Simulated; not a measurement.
## Band extrema and thermoelectric coefficients of CeO2

How do electrons and holes move in CeO2? Find the band edges, their curvature and the transport coefficients against doping.

Program: an electronic-structure code. Level of theory: DFT PBEsol, scalar-relativistic, plane waves, PAW; PAW set soft_1. Results are calculated unless marked as measured.

**Measured values to reproduce.**

“Strengths of covalent bonds in LnO2 determined from O K-edge XANES spectra using a Hubbard model” (2023, pmc:10646950) quotes from earlier work for CeO2, fluorite (bulk CeO2, literature): band gap (O 2p to Ce 4f charge-transfer optical gap, earlier measurement) 3.23 ± 0.05 eV [Literature optical onset of the O 2p to Ce 4f charge-transfer band].

Most raw output is cut from this account.

### Step 1. The structure

It takes space group Fm-3m (No. 225, cubic). Conventional cell: a = 5.407 Å, b = 5.407 Å, c = 5.407 Å, α = 90.00°, β = 90.00°, γ = 90.00°. Nearest to Ce lie 8 O at 2.34 Å. Nearest to O lie 4 Ce at 2.34 Å. Farther neighbours and most contacts between anions are not listed.

### Step 2. A first look on a coarse mesh

A cheap first run: it tells metal from semiconductor and sets the mesh and the occupations of what follows.

Input file input.yaml:

```yaml
crystal:
  lattice:
    - [0.0, 2.70365, 2.70365]
    - [2.70365, 0.0, 2.70365]
    - [2.70365, 2.70365, 0.0]
  atoms:
    - { symbol: Ce, position: [0.0, 0.0, 0.0] }
    - { symbol: O, position: [0.25, 0.25, 0.25] }
    - { symbol: O, position: [0.75, 0.75, 0.75] }
kpoints:
  mp_grid: { grid: [6, 6, 6] }
hamiltonian:
  xc: pbesol
  pseudopotentials: { kind: paw, paw: { folder: soft_1 }, xc_functional: pbe }
scf:
  occupations: { method: gaussian, width: 0.1 }
output:
  forces: true
  stress: true
  eigenvalues: true
basis:
  ecutwfc: 600.0
```

Run with:

```
dft run input.yaml --threads 8 --pin off --max-ram 16384MiB --backend cpu --events-out ev --progress --plain --runs-dir out
```

Elapsed: 0.44 s, on 8 threads of Arm Neoverse V2, shared host; peak memory 0.36 GiB; 1.9 s of CPU time.

This step gave:

- free energy: -7612.1263 eV
- pressure: -0.9281 GPa
- energy per atom: -2537.3754 eV
- volume per atom: 13.18 Å³/atom
- VBM k: 0.1667, 0.3333, -0.5
- CBM k: 0, 0, -0.5
- gap on the ground-state mesh: 2.071 eV
- direct gap on the ground-state mesh: 2.148 eV

The cell starts near rest (-0.9 GPa), and the mesh shows a gap of 2.07 eV.

### Step 3. Relaxing the structure

Band edges move by tens of meV for each per cent of volume, so cell and ions are relaxed before anything is read from the bands.

input.yaml, the sections that differ from step 2:

```yaml
kpoints:
  mp_grid: { grid: [8, 8, 8] }
scf:
  occupations: { method: gaussian, width: 0.02 }
output:
  forces: true
  stress: true
  eigenvalues: true
  write_density: true
  write_potential: true
  elf: true
  volumetric_format: npy
relax:
  adjacent_minimum: "off"
  f_tol: 0.005
  max_steps: 80
  cell: { stress_tol: 0.05 }
# crystal, hamiltonian, basis: as in step 2
```

Wall time 1.8 s (8 threads); peak memory 0.42 GiB.

Step by step:

| step | energy less that of the first step (eV) | largest force component (eV/Å) | pressure (GPa) | volume (Å³) |
| --- | --- | --- | --- | --- |
| 1 | 0.0000 | 0.0000 | -0.93 | 39.53 |
| 2 | -0.0003 | 0.0000 | 0.65 | 39.20 |
| 3 | -0.0006 | 0.0000 | -0.01 | 39.33 |
| 4* | -0.0006 | 0.0000 | -0.01 | 39.33 |

Relaxation steps marked * repeat the geometry before them on a plane-wave basis chosen anew for their cell, so energy and pressure can jump there.

The run keeps the 48 symmetry operations that it works with, so distortions that break them were not tested.

| conventional cell, symmetrised | before | after | change |
| --- | --- | --- | --- |
| a (Å) | 5.407 | 5.399 | -0.2 % |
| b (Å) | 5.407 | 5.399 | -0.2 % |
| c (Å) | 5.407 | 5.399 | -0.2 % |
| volume (Å³/atom) | 13.18 | 13.11 | -0.5 % |

Final coordinates:

```cif
data_structure
_symmetry_space_group_name_H-M 'P 1'
_symmetry_Int_Tables_number 1
_cell_length_a 3.8173
_cell_length_b 3.8173
_cell_length_c 3.8173
_cell_angle_alpha 60.000
_cell_angle_beta 60.000
_cell_angle_gamma 60.000
_cell_volume 39.33
loop_
_atom_site_label
_atom_site_type_symbol
_atom_site_fract_x
_atom_site_fract_y
_atom_site_fract_z
_atom_site_occupancy
Ce1 Ce 0.00000 0.00000 0.00000 1
O2 O 0.25000 0.25000 0.25000 1
O3 O 0.75000 0.75000 0.75000 1
```

This step gave:

```
free energy                         : -7612.1269 eV
pressure                            : -0.006231 GPa
energy per atom                     : -2537.3756 eV
volume per atom                     : 13.11 Å³/atom
VBM k                               : 0, 0.25, -0.25
gap on the ground-state mesh        : 1.968 eV
direct gap on the ground-state mesh : 2.080 eV
```

Valence density in the ac plane of a cell with a along [110], b along [-110] and c along [001] of the cube at fractional y = 0.000, with atoms of Ce and O within 0.2 Å of it. It is the smooth field of the valence electrons, not physical close to the nuclei.

Ten even steps from '0' (0.0 e/Å³) to '9' (7.6 e/Å³), each cell a mean:
```
221000001222200000022
210011100122100110012
000147410000002662000
000169510000003883000
000024200000001331000
000000000000000000000
000000000000000000000
000000000000000000000
000011100000000110000
000147410000002662000
000169510000003883000
110024200111001331001
221000001222100000012
221000001222200000122
```
Columns run along a (7.6 Å), rows up along c (5.4 Å), edges of the conventional cell, whose origin can differ from the input's. Atoms in or near the plane, at fractional coordinates: Ce at (0.00, 0.00), Ce at (0.50, 0.00), O at (0.25, 0.25), O at (0.75, 0.25), O at (0.25, 0.75), O at (0.75, 0.75).

Electrostatic potential energy in the ac plane of a cell with a along [110], b along [-110] and c along [001] of the cube at fractional y = 0.000, with atoms of Ce and O within 0.2 Å of it. With pseudopotentials it is smooth inside the atoms' cores, unlike the true potential.

Ten even steps from '_' (-30 eV) to '@' (16 eV), each cell a mean:
```
____--##@@@@@@##--______..++%%@@@@%%++..__
..::++%%##**##%%++::..::==##%%****%%##==..
++**%%##::__::##%%**++++##%%==....++%%##++
%%@@@@##..__..##@@@@%%%%@@@@--____==@@@@%%
@@@@@@@@==::==@@@@@@@@@@@@@@##----##@@@@@@
@@@@@@@@@@%%@@@@@@@@@@@@@@@@@@%%@@@@@@@@@@
@@@@@@@@@@@@@@@@@@@@@@@@@@@@@@@@@@@@@@@@@@
@@@@@@@@@@@@@@@@@@@@@@@@@@@@@@@@@@@@@@@@@@
@@@@@@@@##**%%@@@@@@@@@@@@@@@@****@@@@@@@@
@@@@@@%%::__::%%@@@@@@@@@@@@++....++@@@@@@
##%%@@**..__..##@@%%##%%%%%%--____==%%%%%%
--==##%%==::==%%##==--==**%%**----**%%**--
__..==%%@@%%@@##==..____::**%%%%%%%%**::__
____--##@@@@@@##::______..++%%@@@@%%==..__
```
Columns run along a (7.6 Å; values clipped at the 3rd and 97th percentile), rows up along c (5.4 Å), edges of the conventional cell, whose origin can differ from the input's. Atoms in or near the plane, at fractional coordinates: Ce at (0.00, 0.00), Ce at (0.50, 0.00), O at (0.25, 0.25), O at (0.75, 0.25), O at (0.25, 0.75), O at (0.75, 0.75).

ELF in the ac plane of a cell with a along [110], b along [-110] and c along [001] of the cube at fractional y = 0.000, with atoms of Ce and O within 0.2 Å of it. It is the smooth field of the valence electrons, not physical close to the nuclei.

Values, 8 rows by 16 columns, each cell a mean:
```
0.63 0.73 0.35 0.41 0.47 0.32 0.62 0.67 0.63 0.73 0.35 0.41 0.47 0.32 0.62 0.67
0.49 0.28 0.55 0.71 0.63 0.68 0.32 0.43 0.49 0.28 0.55 0.71 0.63 0.68 0.32 0.43
0.03 0.18 0.64 0.74 0.72 0.73 0.33 0.05 0.03 0.18 0.64 0.74 0.72 0.73 0.33 0.05
0.02 0.06 0.19 0.30 0.32 0.23 0.09 0.02 0.02 0.06 0.19 0.30 0.32 0.23 0.09 0.02
0.02 0.08 0.30 0.47 0.50 0.38 0.16 0.03 0.02 0.08 0.30 0.47 0.50 0.38 0.16 0.03
0.06 0.18 0.67 0.71 0.63 0.75 0.34 0.06 0.06 0.18 0.67 0.71 0.63 0.75 0.34 0.06
0.67 0.42 0.49 0.71 0.72 0.61 0.34 0.60 0.67 0.42 0.49 0.71 0.72 0.61 0.34 0.60
0.45 0.73 0.38 0.26 0.29 0.24 0.68 0.59 0.45 0.73 0.38 0.26 0.29 0.24 0.68 0.59
```
Columns run along a (7.6 Å), rows up along c (5.4 Å), edges of the conventional cell, whose origin can differ from the input's. Atoms in or near the plane, at fractional coordinates: Ce at (0.00, 0.00), Ce at (0.50, 0.00), O at (0.25, 0.25), O at (0.75, 0.25), O at (0.25, 0.75), O at (0.75, 0.75).

### Step 4. Tighter thresholds

The runs that follow take small differences, which need a base closer to rest than an ordinary relaxation gives.

input.yaml, the sections that differ from step 3:

```yaml
crystal:
  lattice:
    - [0.0, 2.6992711128, 2.6992711128]
    - [2.6992711128, 0.0, 2.6992711128]
    - [2.6992711128, 2.6992711128, 0.0]
  atoms:
    - { symbol: Ce, position: [0.0, 0.0, 0.0] }
    - { symbol: O, position: [0.25, 0.25, 0.25] }
    - { symbol: O, position: [0.75, 0.75, 0.75] }
scf:
  occupations: { method: fixed }
output:
  forces: true
  stress: true
  eigenvalues: true
relax:
  adjacent_minimum: "off"
  f_tol: 0.001
  max_steps: 60
  cell: { stress_tol: 0.01 }
# kpoints, hamiltonian, basis: as in step 3
```

It took 1 s on 8 threads; peak memory 0.4 GiB.

Little changed from the start: no atom moved by 0.005 Å and no cell edge by 0.1 %.

This step gave:

```yaml
pressure: -0.006226 GPa
```

### Step 5. Bands over the whole zone

A mesh of 18×18×18 points at fixed density shows where the extrema lie and feeds the interpolation.

input.yaml, the sections that differ from step 4:

```yaml
kpoints:
  mp_grid: { grid: [8, 8, 8] }
  band_path:
    path:
      - [[0.0, 0.0, 0.0], [0.5, 0.0, 0.5], [0.625, 0.25, 0.625]]
      - [[0.375, 0.375, 0.75], [0.0, 0.0, 0.0], [0.5, 0.5, 0.5], [0.5, 0.25, 0.75], [0.5, 0.0, 0.5]]
    npoints: 8
scf:
  occupations: { method: gaussian, width: 0.01 }
  n_extra_bands: 9
output:
  eigenvalues: true
  boltztrap: { nscf_kmesh: [18, 18, 18] }
checkpoint:
  read: start.run
  write: ck
  compress: false
  write_wavefunctions: false
  write_every: 100000
# crystal, hamiltonian, basis: as in step 4
# relax: removed
```

It took 1.5 s on 8 threads; peak memory 0.41 GiB.

Electronic bands along the path, in eV, zero at the Fermi level of the run; v1 is the highest filled band, c1 the lowest empty one:

| point | v4 | v3 | v2 | v1 | c1 | c2 | c3 | c4 |
| --- | --- | --- | --- | --- | --- | --- | --- | --- |
| Γ | -4.96 | -1.63 | -1.63 | -1.63 | 1.31 | 1.31 | 1.31 | 1.59 |
| halfway | -3.52 | -3.40 | -1.28 | -1.28 | 1.15 | 1.33 | 1.33 | 1.47 |
| X | -2.19 | -1.82 | -1.82 | -1.64 | 1.01 | 1.14 | 1.14 | 1.31 |
| halfway | -2.22 | -2.00 | -1.71 | -1.62 | 1.07 | 1.11 | 1.15 | 1.31 |
| U | -2.46 | -2.29 | -1.78 | -1.31 | 1.07 | 1.17 | 1.19 | 1.31 |
| jump to K | -2.46 | -2.29 | -1.78 | -1.31 | 1.07 | 1.17 | 1.19 | 1.31 |
| halfway | -3.22 | -2.57 | -2.19 | -1.15 | 1.16 | 1.26 | 1.34 | 1.56 |
| Γ | -4.96 | -1.63 | -1.63 | -1.63 | 1.31 | 1.31 | 1.31 | 1.59 |
| halfway | -3.60 | -2.03 | -1.79 | -1.79 | 1.25 | 1.25 | 1.32 | 1.51 |
| L | -2.28 | -2.24 | -1.80 | -1.80 | 0.98 | 1.18 | 1.18 | 1.32 |
| halfway | -3.19 | -2.12 | -1.90 | -1.21 | 1.03 | 1.17 | 1.26 | 1.31 |
| W | -2.07 | -2.07 | -1.75 | -1.69 | 1.06 | 1.19 | 1.19 | 1.43 |
| halfway | -2.16 | -1.91 | -1.79 | -1.66 | 1.10 | 1.12 | 1.15 | 1.31 |
| X | -2.19 | -1.82 | -1.82 | -1.64 | 1.01 | 1.14 | 1.14 | 1.31 |

On this path the gap is indirect, 1.96 eV, with the valence top between K and Γ and the conduction bottom at L. The least direct gap is 2.05 eV.

### Step 6. Locating the extrema

An extremum need not lie on a mesh point. Small steps around each candidate give slope and curvature, and a Newton step moves towards the true extremum.

input.yaml, the sections that differ from step 5:

```yaml
kpoints:
  mp_grid: { grid: [8, 8, 8] }
output:
  eigenvalues: true
  eigenstates:
    kpoints:
      - [0.0, 0.277777778, -0.277777778]
      - [0.0, 0.301834039, -0.253721517]
      - [0.024056261, 0.277777778, -0.253721517]
      - [0.024056261, 0.301834039, -0.277777778]
      - [0.017010345, 0.294788123, -0.243757087]
      - [-0.017010345, 0.294788123, -0.277777778]
      - [0.017010345, 0.311798469, -0.260767432]
      - [-0.017010345, 0.277777778, -0.260767432]
      - [0.034020691, 0.294788123, -0.260767432]
      - [0.0, 0.260767432, -0.260767432]
      - [0.0, 0.253721517, -0.301834039]
      - [-0.024056261, 0.277777778, -0.301834039]
      - [-0.024056261, 0.253721517, -0.277777778]
      - [-0.017010345, 0.260767432, -0.311798469]
      - [0.017010345, 0.260767432, -0.277777778]
      - [-0.017010345, 0.243757087, -0.294788123]
      - [0.017010345, 0.277777778, -0.294788123]
      - [-0.034020691, 0.260767432, -0.294788123]
      - [0.0, 0.294788123, -0.294788123]
# crystal, hamiltonian, scf, basis, checkpoint: as in step 5
```

Run time: 0.59 s. Hardware: 8 threads; peak memory 0.38 GiB.

### Step 7. Locating the extrema

input.yaml, the sections that differ from step 6:

```yaml
output:
  eigenvalues: true
  eigenstates:
    kpoints:
      - [0.0, 0.269137307, -0.269137307]
      - [0.0, 0.277156061, -0.261118554]
      - [0.008018754, 0.269137307, -0.261118554]
      - [0.008018754, 0.277156061, -0.269137307]
      - [0.005670115, 0.274807422, -0.257797077]
      - [-0.005670115, 0.274807422, -0.269137307]
      - [0.005670115, 0.280477538, -0.263467192]
      - [-0.005670115, 0.269137307, -0.263467192]
      - [0.01134023, 0.274807422, -0.263467192]
      - [0.0, 0.263467192, -0.263467192]
      - [0.0, 0.261118554, -0.277156061]
      - [-0.008018754, 0.269137307, -0.277156061]
      - [-0.008018754, 0.261118554, -0.269137307]
      - [-0.005670115, 0.263467192, -0.280477538]
      - [0.005670115, 0.263467192, -0.269137307]
      - [-0.005670115, 0.257797077, -0.274807422]
      - [0.005670115, 0.269137307, -0.274807422]
      - [-0.01134023, 0.263467192, -0.274807422]
      - [0.0, 0.274807422, -0.274807422]
# crystal, kpoints, hamiltonian, scf, basis, checkpoint: as in step 6
```

Run time: 0.59 s. Hardware: 8 threads; peak memory 0.37 GiB.

### Step 8. Effective masses

Central differences along 13 directions give the curvature at each extremum. Two step lengths are used, which the caption names.

input.yaml, the sections that differ from step 7:

```yaml
output:
  eigenvalues: true
  eigenstates:
    kpoints:
      - [0.0, 0.0, -0.5]
      - [0.0, 0.003436819, -0.496563181]
      - [0.003436819, 0.0, -0.496563181]
      - [0.003436819, 0.003436819, -0.5]
      - [0.002430198, 0.002430198, -0.495139604]
      - [-0.002430198, 0.002430198, -0.5]
      - [0.002430198, 0.004860396, -0.497569802]
      - [-0.002430198, 0.0, -0.497569802]
      [... 151 more points cut here ...]
# crystal, kpoints, hamiltonian, scf, basis, checkpoint: as in step 7
```

The job ended after 1.2 s (8 threads; peak memory 0.39 GiB).

This step gave:

```yaml
gap: 1.957 eV
least_direct_gap_at_the_extrema: 2.052 eV
```

Principal masses from central differences at 0.008 and 0.03 1/Å; none where several bands meet, where no mass tensor could be fitted or where the gap at the point is too small for a parabola. Band extrema:

| band | point | k1 | k2 | k3 | valleys in the zone | degeneracy | E - E_VBM (eV) | direct gap there (eV) | m1 (m_e) | m2 (m_e) | m3 (m_e) | DOS mass of one valley (m_e) | conductivity mass (m_e) | non-parabolicity (1/eV) |
| --- | --- | --- | --- | --- | --- | --- | --- | --- | --- | --- | --- | --- | --- | --- |
| conduction | L | 0 | 0 | -0.5 | 4 | 1 | 1.957 | 2.786 | 1.3 | 10.6 | 10.6 | 5.28 | 3.13 | - |
| conduction | X | 0 | -0.5 | -0.5 | 3 | 1 | 1.986 | 2.649 | 2.45 | 2.45 | 8.99 | 3.78 | 3.23 | - |
| valence | Γ-K 0.72 | 0 | 0.2692 | -0.2692 | 12 | 1 | 0 | 2.052 | 1.07 | 1.27 | 1.96 | 1.39 | 1.35 | - |

Cartesian directions of the cell. Directional masses, by row:

| band | point | branch from the edge | offset from the edge (eV) | m along 100 (m_e) | m along 010 (m_e) | m along 001 (m_e) | m along 110 (m_e) | m along 101 (m_e) | m along 011 (m_e) | m along 111 (m_e) |
| --- | --- | --- | --- | --- | --- | --- | --- | --- | --- | --- |
| conduction | L | 1 | 0 | 3.13 | 3.13 | 3.13 | 1.84 | 10.6 | 10.6 | 5.91 |
| conduction | X | 1 | 0 | 8.94 | 2.45 | 2.45 | 3.85 | 3.85 | 2.45 | 3.24 |
| valence | Γ-K 0.72 | 1 | 0 | 1.07 | 1.55 | 1.55 | 1.27 | 1.27 | 1.96 | 1.54 |

The band alignment (eV, zero at the valence-band maximum):

|  | energy (eV) |
| --- | --- |
| conduction L | 1.96 |
| conduction X | 1.99 |
| valence Γ-K 0.72 | 0.00 |

The refined gap is 1.957 eV, 11 meV under the value on the ground-state mesh, which misses an extremum. Spin–orbit coupling is left out, and with these heavy atoms it can move the edges and change the masses.

(Part 1 of 2 ends here.)

[Launcher and loader lines and one remark on files are left out of these logs.]

[Logs are printed without paths, hosts, clocks, repeated set-up lines and the standing remarks that a program may print on its own settings, such as how far it seeks lower states.]

[Hosts, paths, dates, database ids (printed as entryN), source tags and the programs' standing remarks are cut or masked in the printed files.]
